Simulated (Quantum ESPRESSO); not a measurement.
# Magnetic state of MnCO3 from several starts, part 2 of 2

A self-consistent run ends on one state, which hangs on the start. Several orders of MnCO3 are started in Quantum ESPRESSO and their energies compared.

Quantum ESPRESSO 7.5; LDA with U = 4 eV on Mn d (ortho-atomic projectors); plane waves with GBRV 1.5 LDA potentials, no spin-orbit coupling.

So far, absolute magnetization (μB): step 2 (run 1, typed as ferro ++) 10.

### 3. Run 2, typed as antiferro +−

pw.in

```
&CONTROL
  calculation = 'scf'
  prefix = 'pwscf'
  outdir = './tmp'
  pseudo_dir = './pseudo'
  disk_io = 'nowf'
/
&SYSTEM
  ibrav = 0
  celldm(1) = 8
  nat = 10
  ntyp = 4
  ecutwfc = 40
  ecutrho = 280
  nbnd = 50
  occupations = 'smearing'
  smearing = 'fd'
  degauss = 0.00367493
  nspin = 2
  starting_magnetization(1) = 0.3
  starting_magnetization(2) = -0.3
  starting_magnetization(3) = 0
  starting_magnetization(4) = 0
/
&ELECTRONS
  conv_thr = 2d-08
  electron_maxstep = 150
  mixing_beta = 0.3
/
ATOMIC_SPECIES
Mn1    54.9380 mn_lda_v1.5.uspp.F.UPF
Mn2    54.9380 mn_lda_v1.5.uspp.F.UPF
C      12.0110 c_lda_v1.2.uspp.F.UPF
O      15.9990 o_lda_v1.2.uspp.F.UPF
CELL_PARAMETERS alat
   0.5642953246049    0.3257960575594    1.2210413062477
  -0.5642953246049    0.3257960575594    1.2210413062477
   0.0000000000000   -0.6515921151189    1.2210413062477
ATOMIC_POSITIONS crystal
Mn1     0.9898762800    0.9898762800    0.9898762800
Mn2     0.4898762800    0.4898762800    0.4898762800
C       0.7403212100    0.7403212100    0.7403212100
C       0.2403212100    0.2403212100    0.2403212100
O       0.2410439500    0.5101445800    0.9694996900
O       0.9694996900    0.2410439500    0.5101445800
O       0.5101445800    0.9694996900    0.2410439500
O       0.4694996900    0.0101445800    0.7410439500
O       0.0101445800    0.7410439500    0.4694996900
O       0.7410439500    0.4694996900    0.0101445800
K_POINTS automatic
6 6 6 0 0 0
HUBBARD {ortho-atomic}
U Mn1-3d 4.0000
U Mn2-3d 4.0000
```

The run is started by

```
$ OMP_NUM_THREADS=1 mpirun -n 4 pw.x -nk 4 -in pw.in > pw.out
```

Output:

```text
[banner, memory and clock lines left out]
Program PWSCF v.7.5 starts

     Message from routine setup:
     using ibrav=0 with symmetry is DISCOURAGED, use correct ibrav instead

     bravais-lattice index     =            0
     lattice parameter (alat)  =       8.0000  a.u.
     unit-cell volume          =     689.6105 (a.u.)^3
     number of atoms/cell      =           10
     number of atomic types    =            4
     number of electrons       =        74.00
     number of Kohn-Sham states=           50
     kinetic-energy cutoff     =      40.0000  Ry
     charge density cutoff     =     280.0000  Ry
     scf convergence threshold =      2.0E-08
     mixing beta               =       0.3000
     number of iterations used =            8  plain     mixing
     Exchange-correlation= SLA  PZ   NOGX NOGC
                           (   1   1   0   0   0   0   0)
     Hubbard projectors: ortho-atomic
     Hubbard parameters of DFT+U (Dudarev formulation) in eV:
     U(Mn1-3d) =  4.0000
     U(Mn2-3d) =  4.0000

     Internal variables: lda_plus_u =T, lda_plus_u_kind = 0

     Internal variables: orbital_resolved =F, hub_pot_fix =F, apply_U = F

     celldm(1)=   8.000000  celldm(2)=   0.000000  celldm(3)=   0.000000
     celldm(4)=   0.000000  celldm(5)=   0.000000  celldm(6)=   0.000000

     crystal axes: (cart. coord. in units of alat)
               a(1) = (   0.564295   0.325796   1.221041 )
               a(2) = (  -0.564295   0.325796   1.221041 )
               a(3) = (   0.000000  -0.651592   1.221041 )

     reciprocal axes: (cart. coord. in units 2 pi/alat)
               b(1) = (  0.886061  0.511567  0.272991 )
               b(2) = ( -0.886061  0.511567  0.272991 )
               b(3) = (  0.000000 -1.023135  0.272991 )

     PseudoPot. # 1 for Mn read from file:
     mn_lda_v1.5.uspp.F.UPF
     Pseudo is Ultrasoft + core correction, Zval = 15.0

     PseudoPot. # 2 for Mn read from file:
     mn_lda_v1.5.uspp.F.UPF
     Pseudo is Ultrasoft + core correction, Zval = 15.0

     PseudoPot. # 3 for C  read from file:
     c_lda_v1.2.uspp.F.UPF
     Pseudo is Ultrasoft + core correction, Zval =  4.0

     PseudoPot. # 4 for O  read from file:
     o_lda_v1.2.uspp.F.UPF
     Pseudo is Ultrasoft + core correction, Zval =  6.0

     atomic species   valence    mass     pseudopotential
     Mn1              15.00    54.93800     Mn( 1.00)
     Mn2              15.00    54.93800     Mn( 1.00)
     C                 4.00    12.01100     C ( 1.00)
     O                 6.00    15.99900     O ( 1.00)

     Starting magnetic structure
     atomic species   magnetization
     Mn1             0.300
     Mn2            -0.300
     C               0.000
     O               0.000

      3 Sym. Ops. (no inversion) found

   Cartesian axes

     site n.     atom                  positions (alat units)
         1        Mn1    tau(   1) = (  -0.0000000  -0.0000000   3.6260395  )
         2        Mn2    tau(   2) = (   0.0000000  -0.0000000   1.7944775  )
         3        C      tau(   3) = (  -0.0000000  -0.0000000   2.7118883  )
         4        C      tau(   4) = (  -0.0000000  -0.0000000   0.8803264  )
         5        O      tau(   5) = (  -0.1518522  -0.3869841   2.1010314  )
         6        O      tau(   6) = (   0.4110642   0.0619842   2.1010314  )
         7        O      tau(   7) = (  -0.2592119   0.3249999   2.1010314  )
         8        O      tau(   8) = (   0.2592119  -0.3265922   1.4905107  )
         9        O      tau(   9) = (  -0.4124431  -0.0611880   1.4905107  )
        10        O      tau(  10) = (   0.1532312   0.3877802   1.4905107  )

     number of k points=    40  Fermi-Dirac smearing, width (Ry)=  0.0037
                       cart. coord. in units 2pi/alat
        k(    1) = (   0.0000000   0.0000000   0.0000000), wk =   0.0046296
        k(    2) = (   0.0000000  -0.1705225   0.0454985), wk =   0.0277778
        k(    3) = (   0.0000000  -0.3410450   0.0909970), wk =   0.0277778
        k(    4) = (   0.0000000   0.5115675  -0.1364955), wk =   0.0138889
        k(    5) = (  -0.1476768  -0.0852612   0.0909970), wk =   0.0277778
        [... 35 further k-points ...]

     Dense  grid:    54509 G-vectors     FFT dimensions: (  60,  60,  60)

     Smooth grid:    23535 G-vectors     FFT dimensions: (  45,  45,  45)

     Check: negative core charge=   -0.000031
     Generating pointlists ...
     new r_m :   0.2128 (alat units)  1.7028 (a.u.) for type    1
     new r_m :   0.2128 (alat units)  1.7028 (a.u.) for type    2
     new r_m :   0.1258 (alat units)  1.0068 (a.u.) for type    3
     new r_m :   0.1258 (alat units)  1.0068 (a.u.) for type    4

     Initial potential from superposition of free atoms

     starting charge      72.9998, renormalised to      74.0000

     STARTING HUBBARD OCCUPATIONS:

     =================== HUBBARD OCCUPATIONS ===================
     ------------------------ ATOM    1 ------------------------
     Tr[ns(  1)] (up, down, total) =   5.00000  0.00000  5.00000
     Atomic magnetic moment for atom   1 =   5.00000
     [... lines left out ...]
     ------------------------ ATOM    2 ------------------------
     Tr[ns(  2)] (up, down, total) =   0.00000  5.00000  5.00000
     Atomic magnetic moment for atom   2 =  -5.00000
     [... lines left out ...]
     Number of occupied Hubbard levels =   10.0000

     Atomic wfc used for Hubbard projectors are orthogonalized

     Starting wfcs are   58 randomized atomic wfcs

     Self-consistent Calculation

     iteration #  1     ecut=    40.00 Ry     beta= 0.30
     Davidson diagonalization with overlap
     ethr =  1.00E-02,  avg # of iterations =  3.0

     =================== HUBBARD OCCUPATIONS ===================
     ------------------------ ATOM    1 ------------------------
     Tr[ns(  1)] (up, down, total) =   4.95421  0.13976  5.09398
     Atomic magnetic moment for atom   1 =   4.81445
     [... lines left out ...]
     ------------------------ ATOM    2 ------------------------
     Tr[ns(  2)] (up, down, total) =   0.13976  4.95423  5.09399
     Atomic magnetic moment for atom   2 =  -4.81447
     [... lines left out ...]
     Number of occupied Hubbard levels =   10.1880

     total energy              =    -639.00387229 Ry
     estimated scf accuracy    <       1.22401281 Ry

     total magnetization       =    -0.00 Bohr mag/cell
     absolute magnetization    =     9.71 Bohr mag/cell

     iteration #  2     ecut=    40.00 Ry     beta= 0.30
     Davidson diagonalization with overlap
     ethr =  1.65E-03,  avg # of iterations =  2.0

     total energy              =    -639.16693791 Ry
     estimated scf accuracy    <       0.09941836 Ry

     total magnetization       =    -0.00 Bohr mag/cell
     absolute magnetization    =     9.66 Bohr mag/cell

     [... further iterations left out ...]

     iteration # 10     ecut=    40.00 Ry     beta= 0.30
     Davidson diagonalization with overlap
     ethr =  7.31E-10,  avg # of iterations =  2.2

     negative rho (up, down):  2.097E-04 2.097E-04

     total energy              =    -639.17617065 Ry
     estimated scf accuracy    <       0.00000008 Ry

     total magnetization       =     0.00 Bohr mag/cell
     absolute magnetization    =     9.67 Bohr mag/cell

     iteration # 11     ecut=    40.00 Ry     beta= 0.30
     Davidson diagonalization with overlap
     ethr =  1.11E-10,  avg # of iterations =  2.0

     negative rho (up, down):  2.093E-04 2.093E-04

     Magnetic moment per site  (integrated on atomic sphere of radius R)
     atom   1 (R=0.213)  charge= 12.4744  magn=  4.2472
     atom   2 (R=0.213)  charge= 12.4744  magn= -4.2472
     atom   3 (R=0.126)  charge=  1.3122  magn=  0.0001
     atom   4 (R=0.126)  charge=  1.3122  magn= -0.0001
     atom   5 (R=0.126)  charge=  3.3185  magn=  0.0001
     atom   6 (R=0.126)  charge=  3.3185  magn=  0.0001
     atom   7 (R=0.126)  charge=  3.3185  magn=  0.0001
     atom   8 (R=0.126)  charge=  3.3185  magn= -0.0001
     atom   9 (R=0.126)  charge=  3.3185  magn= -0.0001
     atom  10 (R=0.126)  charge=  3.3185  magn= -0.0001

     End of self-consistent calculation

     =================== HUBBARD OCCUPATIONS ===================
     ------------------------ ATOM    1 ------------------------
     Tr[ns(  1)] (up, down, total) =   4.97318  0.22920  5.20238
     Atomic magnetic moment for atom   1 =   4.74398
     [... lines left out ...]
     ------------------------ ATOM    2 ------------------------
     Tr[ns(  2)] (up, down, total) =   0.22920  4.97318  5.20238
     Atomic magnetic moment for atom   2 =  -4.74398
     [... lines left out ...]
     Number of occupied Hubbard levels =   10.4048

     [... lines left out ...]
     the Fermi energy is     8.6685 ev

!    total energy              =    -639.17617067 Ry
     estimated scf accuracy    <          5.6E-09 Ry
     smearing contrib. (-TS)   =       0.00000000 Ry
     internal energy E=F+TS    =    -639.17617067 Ry

     The total energy is F=E-TS. E is the sum of the following terms:
     one-electron contribution =    -326.85315191 Ry
     hartree contribution      =     198.07684154 Ry
     xc contribution           =    -103.26988908 Ry
     ewald contribution        =    -407.20049276 Ry
     Hubbard energy            =       0.07052154 Ry

     total magnetization       =    -0.00 Bohr mag/cell
     absolute magnetization    =     9.67 Bohr mag/cell

     convergence has been achieved in  11 iterations
```

It took 96 s on 4 MPI ranks of Arm Neoverse V1, shared host; peak memory 0.74 GiB.

Spin moment in the atom's sphere by atom:

```
atom  spin moment in the atom's sphere (μB)
 Mn1                                   4.25
 Mn2                                  -4.25
  C3                                   0.00
  C4                                   0.00
  O5                                   0.00
  O6                                   0.00
  O7                                   0.00
  O8                                   0.00
  O9                                   0.00
 O10                                   0.00
```

Read from the output:

```yaml
smearing_term_ts: 0 eV
magnetization: 0 μB
absolute_magnetization: 9.672 μB
final_state: antiferromagnetic
```

### 4. Energies of the orders

An order is kept where moments of 0.15 μB or more survive with the typed signs; meshes match where a doubled cell samples the same k points as the first cell.

Orders:

```
       start        final state  typed order kept  energy over the lowest (meV a seeded atom)  largest site moment (μB)  net moment (μB a cell of the first run)  mesh matched  CPU time (s)
    ferro ++      ferromagnetic               yes                                       15.19                     4.257                                       10           yes         335.6
antiferro +-  antiferromagnetic               yes                                           0                     4.247                                        0           yes         385.4
```

### 5. Occupations of the corrected shells in the lowest state

Occupations of the Hubbard shells:

```
block  type  shell  spin  electrons             occupation numbers
    1   Mn1     3d    up      4.973  0.990 0.990 0.997 0.998 0.998
    1   Mn1     3d  down     0.2292  0.017 0.017 0.023 0.086 0.086
    2   Mn2     3d    up     0.2292  0.017 0.017 0.023 0.086 0.086
    2   Mn2     3d  down      4.973  0.990 0.990 0.997 0.998 0.998
```

### 6. Results

```yaml
lowest_state_found: antiferromagnetic (from antiferro +-)
largest_site_moment: 4.25 μB
next_state_with_moments: ferromagnetic, 15.2 meV a seeded atom higher
```

In words: Only these 2 starts were compared; other wavevectors, canted and longer-period orders were not.

[Logs and program files are shortened in this print: banners, set-up blocks, solver, clock and traceback lines can be left out without a mark of their own.]

[Logs are printed without paths, hosts, clocks, repeated set-up lines and the standing remarks that a program may print on its own settings, such as how far it seeks lower states.]

[Hosts, paths, dates, database ids (printed as entryN), source tags and the programs' standing remarks are cut or masked in the printed files.]

[Where a cell is said to come from a database of computed structures, the database is the Materials Project.]
